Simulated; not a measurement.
## PtSe2 (1T monolayer): the gap up the ladder of methods

Wanted: a ladder of band gaps for PtSe2 (1T monolayer), cheapest first.

Method: density functionals, hybrids and G0W0, plane waves, PAW.

**The experiments to reproduce.**

- Gap 1.9 ± 0.05 eV: quasiparticle gap from STS, domains aligned with graphene; scanning tunneling spectroscopy; 8.5 K; monolayer (MBE-grown monolayer on epitaxial bilayer graphene, twist angle near 0 deg) on bilayer graphene on SiC(0001) (“Angular dependence of the interlayer coupling at the interface between two dimensional materials 1T-PtSe2 and graphene”, 2023, arxiv:2311.08165).

- Gap 2 ± 0.1 eV: quasiparticle gap of the first layer from STS; scanning tunnelling spectroscopy; 77 K; monolayer (MBE-grown first layer on HOPG) on HOPG (“Precise Layer-Dependent Electronic Structure of MBE-Grown PtSe2”, 2021, arxiv:2105.03334).

- Gap 1.95 ± 0.05 eV: quasiparticle gap of 1 ML from STS, average over islands; scanning tunnelling spectroscopy; monolayer (MBE-grown monolayer islands on bilayer graphene) on bilayer graphene on SiC(0001) (“Atomic-layer controlled THz Spintronic emission from Epitaxially grown Two dimensional PtSe2/ferromagnet heterostructures”, 2023, arxiv:2305.06895).

### 1. The starting structure

The cell holds 3 atoms: 1 Pt and 2 Se. Cell: a = 3.750 Å, b = 3.750 Å, c = 28.400 Å, α = 90.0°, β = 90.0°, γ = 120.0°. Vacuum lies along c.

The structure was relaxed with PBE. The runs that relaxed it are not among those shown. Spin-orbit coupling is left out unless a step names it. The default PAW set here is soft_2. Its files were made with PBE. The Coulomb interaction is cut off across the vacuum.

### 2. PBE on the 6×6×1 mesh

The cheap functional maps the bands first; the places of the edges decide which points the dearer methods must see.

This step: DFT, PBE, plane waves, PAW.

input.yaml

```yaml
crystal:
  lattice:
    - [3.7504907858, 0.0, 0.0]
    - [-1.8752453929, 3.2480202972, 0.0]
    - [0.0, 0.0, 28.4]
  atoms:
    - { symbol: Pt, position: [0.0, 0.0, 0.5] }
    - { symbol: Se, position: [0.3333333333, 0.6666666667, 0.5459659458] }
    - { symbol: Se, position: [0.6666666667, 0.3333333333, 0.4540340542] }
  periodic: [true, true, false]
kpoints:
  mp_grid: { grid: [6, 6, 1] }
  band_path:
    path:
      - [0, 0, 0]
      - [0.5, 0, 0]
      - [0.3333333333333, 0.3333333333333, 0]
      - [0, 0, 0]
    npoints: 10
hamiltonian:
  xc: pbe
scf:
  occupations: { method: fermi_dirac, width: 0.02 }
  n_extra_bands: 5
output:
  eigenvalues: true
  forces: true
  stress: true
  write_density: true
  write_potential: true
  elf: true
  volumetric_format: npy
```

Command:

```console
dft run input.yaml --threads 3 --pin off --max-ram 92160MiB --backend cuda --events-out ev --progress --plain --runs-dir out --devices 1 --max-vram 13GiB
```

Numbers of over 12 decimals in the logs are rounded to 6 here.

The log of the run:

```text
scf.n_extra_bands = 5 over 25 filled bands (N_el = 50.0): the run solves 30 bands
GPUs: using 1 of 1 available (devices: 1).
Engine: dft, x86_64-unknown-linux-gnu
Pseudopotentials: kind: paw
Pseudopotential: Pt, paw, valence charge 18, recommended cutoff 420 eV (normal), Pt.paw
Pseudopotential: Se, paw, valence charge 16, recommended cutoff 420 eV (normal), Se.paw
Functional definition: PBE
  parameter kappa = 0.804
  parameter beta = 0.066725
  exchange = pbe_x(kappa = kappa, mu = beta*pi^2/3)
  correlation = pbe_c(beta = beta)
device memory: the entry about to start is reckoned to put 4.2 GiB on a device that reports 47.3 GiB free (of which the cap on the GPU budget leaves the run 13.0 GiB)
GPU FFT provider: cuFFT
GPU libraries: cuBLAS 13.8.2, cuFFT 12.4.0, cuSOLVER 12.3.4
Crystal: 3 atoms, lattice volume = 345.959 Å³
Basis set: ecut = 420 eV, 6803 PW (Γ), exchange–correlation on 54×54×384 points (8 copies of the dense FFT grid, shifted against one another)
Bands: 30, of which v1, the nominal top of the filled ones, is band 25 counted from 1 (24 counted from 0)
Symmetry: 12 space group operations
Space group: P-3m1 (ITA 164), of the structure as read, at distance tolerance 7.0e-5 Å
k-points: 7 of 36
Non-local potential: Pt, projectors of the file, l = 0: 3, l = 1: 2, l = 2: 2, l = 3: 1
Non-local potential: Se, projectors of the file, l = 0: 2, l = 1: 2, l = 2: 3, l = 3: 1
PAW form: soft (Blöchl's): semilocal exchange-correlation on the pseudo side does not see the compensation charge
PAW one-centre angular grid: Pt, 590 points (default); XC on 64 Gauss nodes
PAW one-centre angular grid: Se, 590 points (default); XC on 64 Gauss nodes
Initial density: superposition of atomic densities (neutral atoms: chi_scale 0, normalization atom), corrected by the library's trained network
Initial wavefunctions: pseudopotential atomic-orbital guess
GPU buffer pool allocated for 139968 grid points (all kernels)
GPU transforms: local potential and band sums: pruned to the plane-wave sphere, on 25×25×192
Functional: x = pbe(κ = 0.804, μ = 0.219515), c = pbe(β = 0.066725)
SCF iter   1: F=—  HF=-23462.365092 eV  |F-HF|=—  |Δ(HF+E_count)|=         —  Δρ=1.43e-3  dr2=8.27e-3  ethr=1.77e-3  ⟨swp⟩=12.7  Hψ=1276  notcnv=0
preconditioner: auto → Resta (q_TF=auto, 1.976 Å⁻¹)  ε∞=2.0  [insulator: Δε(μ)=1.683 eV  Ē_g=9.289 eV  σ=0.020 eV  W_gap=1.00  n_scr=34 (ndim 8)  ℏωp=9.4 eV  f_vac=0.782  D(μ)=0.00/eV (n_scr^D=0)  ε∞_Penn≈2.0  vacuum switching on, ρ_ref=6.3e-3 e/Å³]
SCF iter   2: F=—  HF=-23462.359689 eV  |F-HF|=—  |Δ(HF+E_count)|=   5.40e-3  Δρ=1.07e-3  dr2=7.37e-3  ethr=1.65e-5  ⟨swp⟩=4.0  Hψ=627  notcnv=0  defer=7
SCF iter   3: F=—  HF=-23462.358654 eV  |F-HF|=—  |Δ(HF+E_count)|=   1.03e-3  Δρ=4.45e-4  dr2=4.55e-4  ethr=1.47e-5  ⟨swp⟩=2.4  Hψ=290  notcnv=0  defer=7
SCF iter   4: F=—  HF=-23462.358847 eV  |F-HF|=—  |Δ(HF+E_count)|=   1.92e-4  Δρ=8.94e-5  dr2=4.23e-5  ethr=9.10e-7  ⟨swp⟩=3.1  Hψ=409  notcnv=0  defer=7
SCF iter   5: F=—  HF=-23462.359004 eV  |F-HF|=—  |Δ(HF+E_count)|=   1.58e-4  Δρ=3.21e-5  dr2=3.11e-6  ethr=8.45e-8  ⟨swp⟩=3.3  Hψ=316  notcnv=0  defer=7
SCF iter   6: F=—  HF=-23462.359006 eV  |F-HF|=—  |Δ(HF+E_count)|=   1.97e-6  Δρ=9.64e-6  dr2=4.34e-7  ethr=6.23e-9  ⟨swp⟩=3.0  Hψ=434  notcnv=0  defer=7
SCF iter   7: F=-23462.359006 eV  HF=-23462.359006 eV  |F-HF|=2.88e-8  |Δ(HF+E_count)|=   9.12e-9  Δρ=1.29e-6  dr2=8.35e-9  ethr=2.00e-10  ⟨swp⟩=24.6  Hψ=2084  notcnv=0
SCF 1 converged in 7 iterations: F = -23462.359006 eV  dr2 = 8.35e-9
  Residual-converged pass: ⟨swp⟩=1.0  Hψ=238  notcnv=0  max |occ|·‖R‖ = 7.0e-9 eV (tolerance 1.0e-8 eV)  dr2=8.35e-9  dr2_onsite=1.86e-10  max |Δocc| = 0.0e0
[...]
device memory: the entry about to start is reckoned to put 3.0 GiB on a device that reports 47.3 GiB free (of which the cap on the GPU budget leaves the run 13.0 GiB)
NSCF: frozen V_eff on 31 k-points
WARN: The input density's exchange-correlation potential varies sharply where the density is thin. Do not read a vacuum level from v_tot or v_xc, or from such a field of the output density. On a cell that repeats whose density bears no net charge and no dipole along the vacuum's axis use v_es (v_loc + v_h of the components); under efield.dipole_correction with no amplitude use v_es + v_field, which holds any external [...]
SCF converged after 7 iterations
Free energy (F): -23462.359006 eV
Harris-Foulkes:  -23462.359006 eV  (|F-HF|=2.88e-8)
Internal energy: -23462.359006 eV  (E = F + TS)
E sigma→0 (E₀):  -23462.359006 eV
Fermi energy:    -4.907852 eV
--- Per-component energies (eV) ---
  E_band       = -1846.977782
  E_kinetic    = 872.336178
  E_local      = -114070.982969  (includes V_loc(G=0)·N_el)
  E_nonlocal   = -990.878201
  E_hartree    = 56346.838104
  E_xc         = -469.374718
  E_vxc        = -498.066133  (∫ρ·V_xc dr)
  E_paw        = -13277.736306  (= ΣΔE_a)
  E_vpaw       = 146.941325  (= ΣTr[D̂ρ^β])
  E_aug_tail   = -0.001003  (compensation charges beyond the density's cutoff)
  E_ewald      = 48127.439908
  E_smearing   = -0.000000  (= −TS)
  E_closure    = -0.000000  (closes the sum)
  Σ components = -23462.359006   (vs F -23462.359006, Δ=0.00e0)
--- Forces (eV/Å), atoms counted from 1 ---
  atom   1  Pt     0.00000000     0.00000000     0.00000000
  atom   2  Se    -0.00000000    -0.00000000     0.00282783
  atom   3  Se    -0.00000000     0.00000000    -0.00282783
  max |Σ_I F_I| component: 1.73e-18 eV/Å
--- 2D stress c σ (N/m, compression-positive) ---
        0.004067      -0.000000       0.000000
       -0.000000       0.004067       0.000000
        0.000000       0.000000       0.000000
  P = ½ c Tr σ = 0.0041 N/m
--- Band table (eV; the first three rows and the last of 7) ---
  k-point 0: bands = [... 21 lower, -6.9170, -6.2778, -5.7465, -5.7465, -2.7844, -2.7844, -1.2113 (-1.2115°), -0.4605, ... 1 higher]
  k-point 1: bands = [... 21 lower, -7.6326, -5.9263, -5.8683, -5.8191, -4.0742, -3.0911, -0.3858 (-0.3867°), -0.0507, ... 1 higher]
  k-point 2: bands = [... 21 lower, -7.9546, -7.0552, -6.5792, -6.2520, -3.9458, -3.1327, -0.7342, 0.7737, ... 1 higher]
  k-point 6: bands = [... 21 lower, -8.1950, -7.8904, -6.6770, -6.6770, -3.9178, -3.9178, 0.3763, 2.4464, ... 1 higher]
  ° read free of the cell's end (the report's vacuum.weakly_bound_levels)
```

The job ended after 9.6 s (1 × NVIDIA H100 80GB HBM3 (shared by 6 runs) with 3 threads of AMD EPYC 7R13 (Zen 3), shared host; peak memory 1 GiB; 9.1 s of CPU time).

This step gave:

| Quantity | Value |
| --- | --- |
| filled bands | 25 |
| gap | 1.409 eV |
| valence top at | k = (0.133, 0.133, 0.000) |
| conduction bottom at | k = (0.250, 0.000, 0.000) |
| least direct gap | 1.550 eV |
| cell height | 28.40 Å |
| thickness between outer atoms | 2.611 Å |
| ionisation potential (top face) | 5.743 eV |
| electron affinity (top face) | 4.333 eV |

The gap is indirect, with the least direct gap 0.14 eV higher.

### 3. PBE+SOC on the 9×9×1 mesh

Spin-orbit coupling can split or shift the edges; a non-collinear run measures by how much.

This step: DFT, PBE with spin-orbit coupling, plane waves, PAW.

input.yaml, the sections that differ from step 2:

```yaml
kpoints:
  mp_grid: { grid: [9, 9, 1] }
  band_path:
    path:
      - [0, 0, 0]
      - [0.5, 0, 0]
      - [0.3333333333333, 0.3333333333333, 0]
      - [0, 0, 0]
    npoints: 10
scf:
  occupations: { method: fixed }
  n_extra_bands: 10
magnetization:
  noncollinear: true
  spin_orbit: true
output:
  eigenvalues: true
  forces: true
  stress: true
# crystal, hamiltonian: as in step 2
```

The log of the run:

```text
[...]
GPUs: using 1 of 1 available (devices: 1).
[...]
non-collinear run that drives no moment, with spin-orbit: no starting moment large enough to seed its density (crystal.atoms[].spin), no starting occupations that ask for one, no magnetisation constraint and no magnetic field, so the semilocal B_xc is pinned to zero
[...]
GPU FFT provider: cuFFT
GPU libraries: cuBLAS 13.8.2, cuFFT 12.4.0, cuSOLVER 12.3.4
Crystal: 3 atoms, lattice volume = 345.959 Å³
Basis set: ecut = 420 eV, 6803 PW (Γ), exchange–correlation on 54×54×384 points (8 copies of the dense FFT grid, shifted against one another)
Bands: 60, of which v1, the nominal top of the filled ones, is band 50 counted from 1 (49 counted from 0)
Symmetry: 12 space group operations + 12 with time reversal
[...]
k-points: 12 of 81
[...]
--- Forces (eV/Å), atoms counted from 1 ---
  atom   1  Pt     0.00000000     0.00000000     0.00000000
  atom   2  Se     0.00000000    -0.00000000     0.03528524
  atom   3  Se    -0.00000000     0.00000000    -0.03528524
  max |Σ_I F_I| component: 2.89e-19 eV/Å
--- 2D stress c σ (N/m, compression-positive) ---
        0.017285       0.000000       0.000000
       -0.000000       0.017285       0.000000
        0.000000       0.000000       0.000000
  P = ½ c Tr σ = 0.0173 N/m
--- Band table (eV; the first three rows and the last of 12) ---
  k-point 0: bands = [... 46 lower, -5.8827, -5.8827, -5.5385, -5.5385, -2.8097, -2.8097, -2.7474, -2.7474, ... 6 higher]
  k-point 1: bands = [... 46 lower, -5.8461, -5.8461, -5.5875, -5.5875, -3.5386, -3.5386, -2.9541, -2.9541, ... 6 higher]
  k-point 2: bands = [... 46 lower, -5.9324, -5.9324, -5.7116, -5.7116, -4.3239, -4.3239, -3.1599, -3.1599, ... 6 higher]
  k-point 11: bands = [... 46 lower, -6.7229, -6.7229, -6.5587, -6.5587, -3.9007, -3.9007, -3.8973, -3.8973, ... 6 higher]
  ° read free of the cell's end (the report's vacuum.weakly_bound_levels)
[key lines of the parts left out:]
SCF converged after 8 iterations
Magnetization: |M| = 0.0000 μB,  M = (+0.0000, +0.0000, +0.0000) μB
Free energy (F): -23497.298930 eV
Fermi energy:    -5.538516 eV
```

The job ended after 21 s (1 × NVIDIA H100 80GB HBM3 (shared by 6 runs) with 3 threads; peak memory 1.5 GiB).

This step gave:

```
filled bands                    : 50
gap                             : 1.215 eV
valence top at                  : Γ
conduction bottom at            : k = (0.000, 0.222, 0.000)
least direct gap                : 1.388 eV
cell height                     : 28.40 Å
thickness between outer atoms   : 2.611 Å
ionisation potential (top face) : 5.538 eV
electron affinity (top face)    : 4.324 eV
```

The gap stands −0.19 eV against PBE, and the valence top moves to Γ.

### 4. r2SCAN on the 9×9×1 mesh

r2SCAN sits between gradient functionals and hybrids in what it does to gaps, at little more than semilocal cost.

This step: DFT, r2SCAN, plane waves, PAW.

input.yaml, the sections that differ from step 3:

```yaml
kpoints:
  mp_grid: { grid: [9, 9, 1] }
  band_path:
    path:
      - [0.0, 0.0, 0.0]
      - [0.5, 0.0, 0.0]
      - [0.3333333333, 0.3333333333, 0.0]
      - [0.1333333333, 0.1333333333, 0.0]
      - [0.25, 0.0, 0.0]
      - [0.2, 0.0, 0.0]
    npoints: 1
hamiltonian:
  xc: r2scan
scf:
  occupations: { method: fixed }
  n_extra_bands: 5
# crystal, output: as in step 3
# magnetization: removed
```

The log of the run:

```text
[...]
GPUs: using 1 of 1 available (devices: 1).
[...]
GPU FFT provider: cuFFT
GPU libraries: cuBLAS 13.8.2, cuFFT 12.4.0, cuSOLVER 12.3.4
Crystal: 3 atoms, lattice volume = 345.959 Å³
Basis set: ecut = 500 eV, 8743 PW (Γ), exchange–correlation on 120×120×864 points (64 copies of the dense FFT grid, shifted against one another)
[...]
k-point 1: bands = [... 21 lower, -7.6675, -6.3354, -6.1146, -6.0594, -3.6310, -3.0698, -0.3288 (-0.3306°), 0.1238, ... 1 higher]
  k-point 2: bands = [... 21 lower, -8.1949, -6.4475, -6.3002, -6.1394, -4.4320, -3.2756, 0.2354 (0.2348°), 0.4654, ... 1 higher]
  k-point 11: bands = [... 21 lower, -8.6424, -8.2296, -7.0410, -7.0410, -4.0259, -4.0259, 0.5365, 2.8866, ... 1 higher]
  ° read free of the cell's end (the report's vacuum.weakly_bound_levels)
[key lines of the parts left out:]
SCF converged after 7 iterations
Free energy (F): -23494.341356 eV
Fermi energy:    -6.047625 eV
P = ½ c Tr σ = -1.6767 N/m
```

Elapsed: 15 s, on 1 × NVIDIA H100 80GB HBM3 (shared by 6 runs) with 3 threads; peak memory 1.5 GiB; 12 s of CPU time.

This step gave:

| Quantity | Value |
| --- | --- |
| gap | 1.602 eV |
| valence top at | k = (0.133, 0.133, 0.000) |
| conduction bottom at | k = (0.000, 0.222, 0.000) |
| least direct gap | 1.707 eV |
| ionisation potential (top face) | 6.034 eV |
| electron affinity (top face) | 4.432 eV |

The gap stands +0.19 eV against PBE.

### 5. HSE06 on the 6×6×1 mesh

The screened hybrid is the usual rung above semilocal functionals: a quarter of exact exchange, cut off beyond a few ångström.

This step: DFT, HSE06, plane waves, PAW.

input.yaml, as its differences from that of step 4:

```diff
@@ -11,3 +11,3 @@
 kpoints:
-  mp_grid: { grid: [9, 9, 1] }
+  mp_grid: { grid: [6, 6, 1] }
   band_path:
@@ -22,3 +22,3 @@
 hamiltonian:
-  xc: r2scan
+  xc: hse06
 scf:
@@ -26,5 +26,4 @@
   n_extra_bands: 5
+  convergence: { dr2_threshold: 1.0e-10 }
 output:
   eigenvalues: true
-  forces: true
-  stress: true
```

The log of the run:

```text
[...]
GPUs: using 1 of 1 available (devices: 1).
[...]
davidson cushion auto → on  (no smearing: the cushion is to keep the highest requested band from converging to the state above it; pin scf.eigensolver.cushion to override)
[...]
GPU FFT provider: cuFFT
GPU libraries: cuBLAS 13.8.2, cuFFT 12.4.0, cuSOLVER 12.3.4
Crystal: 3 atoms, lattice volume = 345.959 Å³
Basis set: ecut = 420 eV, 6803 PW (Γ)
[...]
k-point 0: bands = [... 21 lower, -7.8821, -6.7541, -6.2118, -6.2118, -2.5976, -2.5976, -0.9152, -0.3202, ... 1 higher]
  k-point 1: bands = [... 21 lower, -8.5829, -6.6307, -6.3831, -6.3520, -3.9827, -2.8969, -0.1839, 0.0692, ... 1 higher]
  k-point 2: bands = [... 21 lower, -9.0100, -7.8917, -7.2983, -6.8912, -3.8257, -2.9263, -0.3592, 1.0531, ... 1 higher]
  k-point 6: bands = [... 21 lower, -9.5616, -8.5836, -7.6343, -7.6343, -3.7554, -3.7554, 0.9106, 2.8109, ... 1 higher]
  the weakly bound empty levels are not read free of the cell's end (exact_exchange)
[key lines of the parts left out:]
Free energy (F): -23467.576143 eV
Fermi energy:    -6.211783 eV
```

Wall time 38 s (1 × NVIDIA H100 80GB HBM3 (shared by 6 runs) with 3 threads); peak memory 1.6 GiB; 45 s of CPU time.

Numbers from this step:

```yaml
gap: 1.968 eV
valence_top_at: Γ
conduction_bottom_at: k = (0.250, 0.000, 0.000)
least_direct_gap: 2.127 eV
ionisation_potential_top_face: 6.212 eV
electron_affinity_top_face: 4.243 eV
```

The gap stands +0.56 eV against PBE, and the valence top moves to Γ.

### 6. PBE0 on the 6×6×1 mesh

PBE0 keeps its quarter of exact exchange at all distances, which suits crystals with ε∞ near 4 best.

This step: DFT, PBE0, plane waves, PAW.

input.yaml, as its differences from that of step 5:

```diff
@@ -22,3 +22,3 @@
 hamiltonian:
-  xc: hse06
+  xc: pbe0
 scf:
@@ -26,4 +26,7 @@
   n_extra_bands: 5
-  convergence: { dr2_threshold: 1.0e-10 }
 output:
   eigenvalues: true
+  write_density: true
+  write_potential: true
+  elf: true
+  volumetric_format: npy
```

The log of the run:

```text
[...]
GPUs: using 1 of 1 available (devices: 1).
[...]
GPU FFT provider: cuFFT
GPU libraries: cuBLAS 13.8.2, cuFFT 12.4.0, cuSOLVER 12.3.4
Crystal: 3 atoms, lattice volume = 345.959 Å³
Basis set: ecut = 420 eV, 6803 PW (Γ)
Bands: 30, of which v1, the nominal top of the filled ones, is band 25 counted from 1 (24 counted from 0)
Symmetry: 12 space group operations
[...]
k-points: 7 of 36
[...]
k-point 0: bands = [... 21 lower, -8.2890, -7.1251, -6.5446, -6.5446, -2.2510, -2.2510, -0.6266, -0.1136, ... 1 higher]
  k-point 1: bands = [... 21 lower, -8.9884, -6.9931, -6.7234, -6.6914, -3.6716, -2.5516, 0.0659, 0.2717, ... 1 higher]
  k-point 2: bands = [... 21 lower, -9.4220, -8.2743, -7.6606, -7.2461, -3.4948, -2.5722, -0.0028, 1.3239, ... 1 higher]
  k-point 6: bands = [... 21 lower, -9.9849, -8.9526, -8.0224, -8.0224, -3.4069, -3.4069, 1.2899, 3.1669, ... 1 higher]
  the weakly bound empty levels are not read free of the cell's end (exact_exchange)
[key lines of the parts left out:]
Free energy (F): -23464.633772 eV
Fermi energy:    -6.544631 eV
```

Wall time 31 s (1 × NVIDIA H100 80GB HBM3 (shared by 6 runs) with 3 threads); peak memory 1.6 GiB.

This step gave:

* gap: 2.590 eV
* valence top at: Γ
* conduction bottom at: k = (0.250, 0.000, 0.000)
* least direct gap: 2.751 eV
* ionisation potential (top face): 6.545 eV
* electron affinity (top face): 3.954 eV

The gap stands +1.18 eV against PBE, and the valence top moves to Γ.

(Continued in part 2 of 2.)

[Paths, hosts, dates, memory and timing lines, banners, echoed tables and standing remarks are left out of the program output.]

[Logs are printed without paths, hosts, clocks, repeated set-up lines and the standing remarks that a program may print on its own settings, such as how far it seeks lower states.]

[Runs of the session that timed out or met a known fault of the program may be left out.]

[Cells called generated may have been cut or substituted from an entry of the Crystallography Open Database or the Materials Project.]

[Hosts, paths, dates, database ids (printed as entryN), source tags and the programs' standing remarks are cut or masked in the printed files.]
